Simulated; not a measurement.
**Bands by layer and vacuum level of monolayer CuTe**

Wanted: the bands by layer, the work function or ionisation potential, and valence spectra of monolayer CuTe.

Main program and level: unnamed code; DFT, PBEsol, plane-wave PAW, default files, scalar-relativistic, in the first sound run; inputs show where later runs differ.

## Step 1: Set-up

The cell holds 4 atoms: 2 Te and 2 Cu. Its edges and angles: a = 3.155 Å, b = 4.092 Å, c = 18.877 Å, α = 90.0°, β = 90.0°, γ = 90.0°. It derives from CuTe. How the cell was made: sheets cut from a layered crystal; 1 sheet. Regions: L1, 1 atom (1 Te); L2, 1 atom (1 Cu); L3, 1 atom (1 Cu); rest, 1 atom (1 Te). Vacuum lies along c.

## Step 2: Relaxation

The cut or typed positions aren't at rest, and spectra shift with geometry, so the relaxation comes first. A dispersion term is on.

input.yaml

```yaml
crystal:
  lattice:
    - [3.155, 0.0, 0.0]
    - [0.0, 4.092, 0.0]
    - [0.0, 0.0, 18.8772744]
  atoms:
    - { symbol: Te, position: [0.5, 0.5, 0.602696881] }
    - { symbol: Cu, position: [0.5, 0.0, 0.517429359] }
    - { symbol: Cu, position: [0.0, 0.5, 0.482570641] }
    - { symbol: Te, position: [0.0, 0.0, 0.397303119] }
kpoints:
  mp_grid: { grid: [8, 6, 1] }
scf:
  occupations: { method: fermi_dirac, width: 0.02 }
  n_extra_bands: 8
hamiltonian:
  xc: pbesol
  pseudopotentials: { kind: paw }
  dispersion: d3bj
output:
  forces: true
  write_potential: true
  volumetric_format: []
relax:
  f_tol: 0.03
  max_steps: 45
  cell: { fix: [c, alpha, beta] }
```

Started as:

```console
$ dft run input.yaml --threads 4 --pin off --max-ram 12288MiB --backend cpu --events-out ev --progress --plain --runs-dir out
```

Numbers of over 12 decimals in the logs are rounded to 6 here.

Output:

```text
scf.n_extra_bands = 8 over 35 filled bands (N_el = 70.0): the run solves 43 bands
Engine: dft, x86_64-unknown-linux-gnu
Pseudopotentials: kind: paw
Pseudopotential: Te, paw, valence charge 16, recommended cutoff 420 eV (normal), Te.paw
Pseudopotential: Cu, paw, valence charge 19, recommended cutoff 420 eV (normal), Cu.paw
Functional definition: PBEsol
  exchange = pbesol_x
  correlation = pbesol_c
Crystal: 4 atoms, lattice volume = 243.711 Å³
Basis set: ecut = 420 eV, 4777 PW (Γ), exchange–correlation on 48×60×256 points (8 copies of the dense FFT grid, shifted against one another)
Bands: 43, of which v1, the nominal top of the filled ones, is band 35 counted from 1 (34 counted from 0)
Symmetry: 8 space group operations
Space group: Pmmn (ITA 59), of the structure as read, at distance tolerance 6.2e-5 Å
k-points: 20 of 48
Non-local potential: Te, projectors of the file, l = 0: 2, l = 1: 2, l = 2: 2, l = 3: 2
Non-local potential: Cu, projectors of the file, l = 0: 3, l = 1: 2, l = 2: 3, l = 3: 1
PAW form: soft (Blöchl's): semilocal exchange-correlation on the pseudo side does not see the compensation charge
PAW frozen core: Te, regenerated for the run's functional, and the local potential with it (the file was generated under x = pbe(κ = 0.804, μ = 0.219515), c = pbe(β = 0.066725))
PAW frozen core: Cu, regenerated for the run's functional, and the local potential with it (the file was generated under x = pbe(κ = 0.804, μ = 0.219515), c = pbe(β = 0.066725))
PAW one-centre angular grid: Te, 590 points (default); XC on 64 Gauss nodes
PAW one-centre angular grid: Cu, 590 points (default); XC on 64 Gauss nodes
Initial density: superposition of atomic densities (neutral atoms: chi_scale 0, normalization atom), corrected by the library's trained network
Initial wavefunctions: pseudopotential atomic-orbital guess
Functional: x = pbesol(κ = 0.804, μ = 0.123457), c = pbesol(β = 0.046)
SCF iter   1: F=—  HF=-26981.866584 eV  |F-HF|=—  |Δ(HF+E_count)|=         —  Δρ=6.53e-3  dr2=1.04e-1  ethr=1.77e-3  ⟨swp⟩=9.9  Hψ=4122  notcnv=0  defer=3
preconditioner: auto → LDOS  [insulator: Δε(μ)=0.093 eV  Ē_g=8.181 eV  σ=0.020 eV  W_gap=0.71  n_scr=40 (ndim 8)  ℏωp=13.9 eV  f_vac=0.623  D(μ)=1.78/eV (n_scr^D=6)  ε∞_Penn≈3.9  β→1.0]
SCF iter   2: F=—  HF=-26981.864856 eV  |F-HF|=—  |Δ(HF+E_count)|=   1.73e-3  Δρ=6.02e-3  dr2=5.63e-2  ethr=1.49e-4  ⟨swp⟩=3.4  Hψ=1856  notcnv=0  defer=70
SCF iter   3: F=—  HF=-26981.851021 eV  |F-HF|=—  |Δ(HF+E_count)|=   1.38e-2  Δρ=1.12e-3  dr2=2.87e-3  ethr=8.05e-5  ⟨swp⟩=2.6  Hψ=1441  notcnv=0  defer=70
SCF iter   4: F=—  HF=-26981.851148 eV  |F-HF|=—  |Δ(HF+E_count)|=   1.27e-4  Δρ=4.45e-4  dr2=1.37e-3  ethr=4.10e-6  ⟨swp⟩=2.5  Hψ=1432  notcnv=0  defer=70
SCF iter   5: F=—  HF=-26981.851141 eV  |F-HF|=—  |Δ(HF+E_count)|=   6.19e-6  Δρ=3.13e-4  dr2=3.50e-4  ethr=1.96e-6  ⟨swp⟩=2.8  Hψ=1327  notcnv=0  defer=70
SCF iter   6: F=—  HF=-26981.851157 eV  |F-HF|=—  |Δ(HF+E_count)|=   1.62e-5  Δρ=7.33e-5  dr2=3.70e-5  ethr=5.00e-7  ⟨swp⟩=2.0  Hψ=940  notcnv=0  defer=70
SCF iter   7: F=—  HF=-26981.851167 eV  |F-HF|=—  |Δ(HF+E_count)|=   9.04e-6  Δρ=1.64e-5  dr2=1.54e-6  ethr=5.28e-8  ⟨swp⟩=2.1  Hψ=1119  notcnv=0  defer=70
SCF iter   8: F=-26981.851167 eV  HF=-26981.851167 eV  |F-HF|=6.29e-8  |Δ(HF+E_count)|=   7.11e-7  Δρ=6.44e-6  dr2=7.00e-8  ethr=1.43e-10  ⟨swp⟩=8.9  Hψ=6252  notcnv=0
SCF 1 converged in 8 iterations: F = -26981.851167 eV  dr2 = 7.00e-8
  greatest PAW one-centre occupation: 1.000 electrons in one spin orbital (limit 2), on the Cu atom at site 2 (counted from 0), in its partial waves of l = 0
relax step   1: F+E_penalty+E_count = -26981.85116730 eV  Δ(F+E_penalty+E_count) = +0.000e0 eV  max|allowed force component| = 4.042e-1 eV/Å  Δτ_max = 0.0000 Å  P = -1.732 GPa  Ω = 243.711 Å³  fix = [c, alpha, beta]  reactions: c -1.102 GPa  (8 SCF iters, dr2 threshold 1.00e-7 eV, accepted)
Crystal: 4 atoms, lattice volume = 229.594 Å³
Basis set: ecut = 420 eV, 4517 PW (Γ), exchange–correlation on 48×60×256 points (8 copies of the dense FFT grid, shifted against one another)
Initial density: handed on by an earlier stage of this run
Initial wavefunctions: those handed on with the density
iter 1 solved again at ethr=1.53e-4 eV; its pass at ethr=3.10e-3 eV (dr2=1.07e-1 eV) is discarded
SCF iter   1: F=—  HF=-26981.968506 eV  |F-HF|=—  |Δ(HF+E_count)|=         —  Δρ=8.45e-3  dr2=1.10e-1  ethr=1.53e-4  ⟨swp⟩=3.0  Hψ=4504  notcnv=0
preconditioner: auto → LDOS  [insulator: Δε(μ)=0.062 eV  Ē_g=8.574 eV  σ=0.020 eV  W_gap=0.62  n_scr=40 (ndim 8)  ℏωp=14.3 eV  f_vac=0.622  D(μ)=1.90/eV (n_scr^D=6)  ε∞_Penn≈3.8  β→1.0]
SCF iter   2: F=—  HF=-26981.993131 eV  |F-HF|=—  |Δ(HF+E_count)|=   2.46e-2  Δρ=9.76e-3  dr2=1.52e-1  ethr=1.53e-4  ⟨swp⟩=3.8  Hψ=2035  notcnv=0  defer=7
SCF iter   3: F=—  HF=-26981.952043 eV  |F-HF|=—  |Δ(HF+E_count)|=   4.11e-2  Δρ=2.57e-3  dr2=1.71e-2  ethr=1.53e-4  ⟨swp⟩=2.5  Hψ=1381  notcnv=0  defer=61
SCF iter   4: F=—  HF=-26981.947956 eV  |F-HF|=—  |Δ(HF+E_count)|=   4.09e-3  Δρ=6.01e-4  dr2=6.00e-4  ethr=2.45e-5  ⟨swp⟩=3.0  Hψ=1283  notcnv=0  defer=61
SCF iter   5: F=—  HF=-26981.948246 eV  |F-HF|=—  |Δ(HF+E_count)|=   2.90e-4  Δρ=1.86e-4  dr2=1.38e-4  ethr=8.57e-7  ⟨swp⟩=2.5  Hψ=1245  notcnv=0  defer=61
SCF iter   6: F=—  HF=-26981.948247 eV  |F-HF|=—  |Δ(HF+E_count)|=   3.23e-7  Δρ=2.87e-5  dr2=1.34e-6  ethr=1.97e-7  ⟨swp⟩=2.0  Hψ=1061  notcnv=0  defer=61
SCF iter   7: F=—  HF=-26981.948250 eV  |F-HF|=—  |Δ(HF+E_count)|=   3.33e-6  Δρ=2.09e-5  dr2=7.61e-7  ethr=5.71e-10  ⟨swp⟩=11.2  Hψ=6548  notcnv=0
SCF iter   8: F=-26981.948250 eV  HF=-26981.948250 eV  |F-HF|=4.13e-8  |Δ(HF+E_count)|=   2.26e-8  Δρ=3.62e-6  dr2=2.25e-8  ethr=5.71e-10  ⟨swp⟩=8.6  Hψ=6064  notcnv=0
SCF 2 converged in 8 iterations: F = -26981.948250 eV  dr2 = 2.25e-8
relax step   2: F+E_penalty+E_count = -26981.94824985 eV  Δ(F+E_penalty+E_count) = -9.708e-2 eV  max|allowed force component| = 3.059e-1 eV/Å  Δτ_max = 0.0316 Å  P = +0.348 GPa  Ω = 229.594 Å³  energy of the carried Pulay correction = +1.696e-3 eV  fix = [c, alpha, beta]  reactions: c +0.763 GPa  (8 SCF iters, dr2 threshold 4.00e-7 eV, accepted)
Crystal: 4 atoms, lattice volume = 227.860 Å³
Basis set: ecut = 420 eV, 4473 PW (Γ), exchange–correlation on 48×60×256 points (8 copies of the dense FFT grid, shifted against one another)
iter 1 solved again at ethr=4.99e-6 eV; its pass at ethr=3.10e-3 eV (dr2=3.49e-3 eV) is discarded
SCF iter   1: F=—  HF=-26981.979018 eV  |F-HF|=—  |Δ(HF+E_count)|=         —  Δρ=1.56e-3  dr2=3.73e-3  ethr=4.99e-6  ⟨swp⟩=3.6  Hψ=4961  notcnv=0
preconditioner: auto → LDOS  [insulator: Δε(μ)=0.131 eV  Ē_g=8.602 eV  σ=0.020 eV  W_gap=0.75  n_scr=40 (ndim 8)  ℏωp=14.3 eV  f_vac=0.619  D(μ)=1.60/eV (n_scr^D=6)  ε∞_Penn≈3.8  β→1.0]
SCF iter   2: F=—  HF=-26981.978548 eV  |F-HF|=—  |Δ(HF+E_count)|=   4.70e-4  Δρ=1.16e-3  dr2=3.41e-3  ethr=4.99e-6  ⟨swp⟩=3.0  Hψ=1823  notcnv=0  defer=1
SCF iter   3: F=—  HF=-26981.977775 eV  |F-HF|=—  |Δ(HF+E_count)|=   7.72e-4  Δρ=8.38e-4  dr2=1.03e-3  ethr=4.87e-6  ⟨swp⟩=2.7  Hψ=1662  notcnv=0  defer=1
SCF iter   4: F=—  HF=-26981.977494 eV  |F-HF|=—  |Δ(HF+E_count)|=   2.81e-4  Δρ=1.46e-4  dr2=3.99e-5  ethr=1.47e-6  ⟨swp⟩=2.0  Hψ=1252  notcnv=0  defer=1
SCF iter   5: F=—  HF=-26981.977458 eV  |F-HF|=—  |Δ(HF+E_count)|=   3.56e-5  Δρ=3.46e-5  dr2=2.56e-6  ethr=5.70e-8  ⟨swp⟩=2.0  Hψ=1514  notcnv=0  defer=2
SCF iter   6: F=-26981.977460 eV  HF=-26981.977459 eV  |F-HF|=6.47e-7  |Δ(HF+E_count)|=   5.26e-7  Δρ=6.69e-6  dr2=8.16e-8  ethr=5.71e-10  ⟨swp⟩=8.6  Hψ=7030  notcnv=0
SCF 3 converged in 6 iterations: F = -26981.977460 eV  dr2 = 8.16e-8
relax step   3: F+E_penalty+E_count = -26981.97745962 eV  Δ(F+E_penalty+E_count) = -2.921e-2 eV  max|allowed force component| = 7.760e-2 eV/Å  Δτ_max = 0.0353 Å  P = +0.021 GPa  Ω = 227.860 Å³  energy of the carried Pulay correction = +1.911e-3 eV  fix = [c, alpha, beta]  reactions: c +0.169 GPa  (6 SCF iters, dr2 threshold 4.00e-7 eV, accepted)
[...]
relax step   4: F+E_penalty+E_count = -26981.98022271 eV  Δ(F+E_penalty+E_count) = -2.763e-3 eV  max|allowed force component| = 3.063e-2 eV/Å  Δτ_max = 0.0155 Å  P = +0.021 GPa  Ω = 226.142 Å³  energy of the carried Pulay correction = +2.126e-3 eV  fix = [c, alpha, beta]  reactions: c -0.011 GPa  (6 SCF iters, dr2 threshold 3.76e-7 eV, accepted)
[...]
relax step   5: F+E_penalty+E_count = -26981.98040801 eV  Δ(F+E_penalty+E_count) = -1.853e-4 eV  max|allowed force component| = 7.508e-3 eV/Å  Δτ_max = 0.0045 Å  P = -0.002 GPa  Ω = 226.379 Å³  energy of the carried Pulay correction = +2.097e-3 eV  fix = [c, alpha, beta]  reactions: c -0.025 GPa  (6 SCF iters, dr2 threshold 5.87e-8 eV, accepted)
Basis set: ecut = 420 eV, 4441 PW (Γ), exchange–correlation on 48×54×256 points (8 copies of the dense FFT grid, shifted against one another)
Initial wavefunctions: pseudopotential atomic-orbital guess (no wavefunctions were taken with the density)
iter 1 solved again at ethr=4.18e-6 eV; its pass at ethr=3.10e-3 eV (dr2=2.93e-3 eV) is discarded
SCF iter   1: F=—  HF=-26981.978167 eV  |F-HF|=—  |Δ(HF+E_count)|=         —  Δρ=7.87e-5  dr2=2.13e-6  ethr=4.18e-6  ⟨swp⟩=3.5  Hψ=6202  notcnv=0
eigensolver tolerance schedule: the retry pair's looser diagonalisation over-reported the residual by 1375.69 of it (diagonalisation noise at an unbounded share of the residual, at the tolerance the schedule requests for it); recorded, not acted on — ethr = c·dr2/N_el stays at c = 1.0e-1
preconditioner: auto → LDOS  [insulator: Δε(μ)=0.135 eV  Ē_g=8.598 eV  σ=0.020 eV  W_gap=0.76  n_scr=40 (ndim 8)  ℏωp=14.4 eV  f_vac=0.617  D(μ)=1.63/eV (n_scr^D=6)  ε∞_Penn≈3.8  β→1.0]
SCF iter   2: F=—  HF=-26981.978082 eV  |F-HF|=—  |Δ(HF+E_count)|=   8.53e-5  Δρ=2.19e-4  dr2=7.22e-5  ethr=3.04e-9  ⟨swp⟩=3.3  Hψ=2074  notcnv=0
SCF iter   3: F=—  HF=-26981.978065 eV  |F-HF|=—  |Δ(HF+E_count)|=   1.66e-5  Δρ=4.03e-5  dr2=6.66e-6  ethr=3.04e-9  ⟨swp⟩=3.0  Hψ=1890  notcnv=0
SCF iter   4: F=—  HF=-26981.978067 eV  |F-HF|=—  |Δ(HF+E_count)|=   1.94e-6  Δρ=7.24e-5  dr2=7.59e-6  ethr=3.04e-9  ⟨swp⟩=3.0  Hψ=1794  notcnv=0  defer=1
SCF iter   5: F=—  HF=-26981.978066 eV  |F-HF|=—  |Δ(HF+E_count)|=   1.23e-6  Δρ=1.14e-5  dr2=3.14e-7  ethr=3.04e-9  ⟨swp⟩=2.0  Hψ=1514  notcnv=0  defer=1
SCF iter   6: F=—  HF=-26981.978067 eV  |F-HF|=—  |Δ(HF+E_count)|=   5.87e-7  Δρ=1.40e-6  dr2=2.67e-9  ethr=4.49e-10  ⟨swp⟩=2.1  Hψ=1188  notcnv=0  defer=1
SCF iter   7: F=—  HF=-26981.978067 eV  |F-HF|=—  |Δ(HF+E_count)|=   1.22e-7  Δρ=3.93e-7  dr2=2.24e-10  ethr=3.82e-12  ⟨swp⟩=2.6  Hψ=1492  notcnv=0  defer=1
SCF iter   8: F=-26981.978067 eV  HF=-26981.978067 eV  |F-HF|=7.28e-12  |Δ(HF+E_count)|=   1.18e-8  Δρ=1.14e-7  dr2=2.62e-11  ethr=1.00e-12  ⟨swp⟩=11.7  Hψ=5317  notcnv=0
SCF 6 converged in 8 iterations: F = -26981.978067 eV  dr2 = 2.62e-11
relax step   6: F+E_penalty+E_count = -26981.97806684 eV  Δ(F+E_penalty+E_count) = +2.341e-3 eV  max|allowed force component| = 7.164e-3 eV/Å  Δτ_max = 0.0000 Å  P = +0.002 GPa  Ω = 226.379 Å³  fix = [c, alpha, beta]  reactions: c -0.021 GPa  stress off target by 1.64e-2 GPa on what of the cell is left free  SCF on the basis re-selected at this cell (its energy is not comparable with the rows above)  (8 SCF iters)
basis re-selected at this cell: Δ(F+E_penalty+E_count) = +2.341e-3 eV, ΔP = +0.003 GPa vs the last step (what re-selecting the basis moved, of the pressure what is left beyond the Pulay correction that the steps carried, after the strain that the cell walked since its last selection, with what the two solves' SCF thresholds leave and, on support functions, any second-order correction that the steps lacked; it is no measure of the basis error at this ecutwfc). The dense FFT grid was sized anew with the basis: this SCF ran on 24×27×128 points, the steps before it on 24×30×128, so part of this shift can come from that change (see relax.cell in the input reference). [rest of the remark cut]
SCF converged after 8 iterations
Free energy (F): -26981.978067 eV
Harris-Foulkes:  -26981.978067 eV  (|F-HF|=7.28e-12)
Internal energy: -26981.975974 eV  (E = F + TS)
E sigma→0 (E₀):  -26981.977020 eV
Entropy (-TS):   -0.002093 eV (-0.523 meV/atom)
Fermi energy:    1.745177 eV
--- Per-component energies (eV) ---
  E_band       = -2049.545192
  E_kinetic    = 965.052424
  E_local      = -75869.501914  (includes V_loc(G=0)·N_el)
  E_nonlocal   = 176.597941
  E_hartree    = 37395.624627
  E_xc         = -425.137088
  E_vxc        = -439.521475  (∫ρ·V_xc dr)
  E_paw        = -12429.820137  (= ΣΔE_a)
  E_vpaw       = -1673.420632  (= ΣTr[D̂ρ^β])
  E_aug_tail   = 0.000135  (compensation charges beyond the density's cutoff)
  E_ewald      = 23205.304459
  E_disp       = -1.258455  (pairwise vdW)
  E_core_change = 1.162035  (= ΣΔE_core)
  E_smearing   = -0.002093  (= −TS)
  E_closure    = 0.000000  (closes the sum)
  Σ components = -26981.978067   (vs F -26981.978067, Δ=0.00e0)
--- Forces (eV/Å), atoms counted from 1 ---
  atom   1  Te     0.00000000    -0.00000000    -0.00196117
  atom   2  Cu     0.00000000    -0.00000000    -0.00716406
  atom   3  Cu    -0.00000000     0.00000000     0.00716406
  atom   4  Te    -0.00000000     0.00000000     0.00196117
  max |Σ_I F_I| component: 1.30e-18 eV/Å
--- Stress (GPa, compression-positive) ---
        0.016424       0.000000      -0.000000
        0.000000       0.009508       0.000000
       -0.000000       0.000000      -0.021409
  P = ⅓ Tr σ = 0.0015 GPa (0.015 kbar)
--- Band table (eV; the first three rows and the last of 20) ---
  k-point 0: bands = [... 31 lower, -0.2614, -0.0438, 1.8567, 3.7146, 3.9495, 4.7260, 5.0462, 5.6971, ... 4 higher]
  k-point 1: bands = [... 31 lower, -0.1776, -0.1643, 0.7704, 4.1826, 4.3144, 4.7437, 5.1006, 6.1088, ... 4 higher]
  k-point 2: bands = [... 31 lower, -0.4538, -0.4135, -0.0606, 3.7200, 4.6636, 4.6860, 5.1847, 6.3199, ... 4 higher]
  k-point 19: bands = [... 31 lower, -0.5189, -0.1380, -0.1380, 0.1614, 0.1614, 4.5777, 4.5777, 4.9335, ... 4 higher]
--- Relaxed structure (5 steps of the walk, 5 accepted, 1 SCFs on fresh bases) ---
  F+E_penalty+E_count = -26981.97806684 eV   max|allowed force component| = 7.164e-3 eV/Å   (the final SCF, on the basis selected at the relaxed cell)
  cell:  # Å, volume = 226.3793 Å³
    - [3.088254, 0.0, 0.0]
    - [0.0, 3.883153, 0.0]
    - [0.0, 0.0, 18.8772744]
  atoms:
    - { symbol: Te, position: [0.5, 0.500000, 0.603683] }
    - { symbol: Cu, position: [0.5, 0.0, 0.515060] }
    - { symbol: Cu, position: [0.0, 0.500000, 0.484940] }
    - { symbol: Te, position: [0.0, 0.0, 0.396317] }
```

Wall time 11 s (4 threads of Intel Xeon Gold 6455B (Sapphire Rapids), shared host); peak memory 0.77 GiB.

Relaxation path:

```csv
step,energy less that of the first step (eV),largest force component (eV/Å),pressure (GPa),volume (Å³)
1,0.0000,0.4042,-1.73,243.71
2,-0.0971,0.3059,0.35,229.59
3,-0.1263,0.0776,0.02,227.86
4,-0.1291,0.0306,0.02,226.14
5,-0.1292,0.0075,0.00,226.38
6*,-0.1269,0.0072,0.00,226.38
```

Relaxation steps marked * repeat the geometry before them on a plane-wave basis chosen anew for their cell, so energy and pressure can jump there.

Forces are held to the 8 operations that the run works with; a distortion that breaks them can't arise in this run.

```csv
cell as run,before,after,change
a (Å),3.155,3.088,-2.1 %
b (Å),4.092,3.883,-5.1 %
```

The atoms that moved most (Å, along periodic axes as changes of fractional coordinates times the final cell, across vacuum about the mean position):

```csv
atom,dx,dy,dz,length
Cu2,0.000,0.000,-0.045,0.045
Cu3,0.000,0.000,0.045,0.045
Te1,0.000,0.000,0.019,0.019
Te4,0.000,0.000,-0.019,0.019
```

Final coordinates:

```xyz
4
Lattice="3.0883 0.0000 0.0000 0.0000 3.8832 0.0000 0.0000 0.0000 18.8773" Properties=species:S:1:pos:R:3
Te    1.5441    1.9416   11.3959
Cu    1.5441    0.0000    9.7229
Cu    0.0000    1.9416    9.1543
Te    0.0000    0.0000    7.4814
```

This step gave:

| Property | Result |
| --- | --- |
| free energy | -26981.9781 eV |
| energy at zero smearing | -26981.9770 eV |
| smearing term TS | 0.002093 eV |
| Fermi energy | 1.745 eV |
| symmetry operations | 8 |
| pressure | 0.001508 GPa |
| work function, upper face | 4.347 eV |
| work function, lower face | 4.347 eV |

The relaxation ends with a largest force component of 0.0072 eV/Å.

(Part 1 of 3 ends here.)

[Logs are printed without paths, hosts, clocks, repeated set-up lines and the standing remarks that a program may print on its own settings, such as how far it seeks lower states.]

[Hosts, paths, dates, database ids (printed as entryN), source tags and the programs' standing remarks are cut or masked in the printed files.]

[Maps of the electrostatic potential energy from the program leave out the sawtooth potential of an applied field or a dipole correction, so their vacuum need not be flat; work functions include it.]
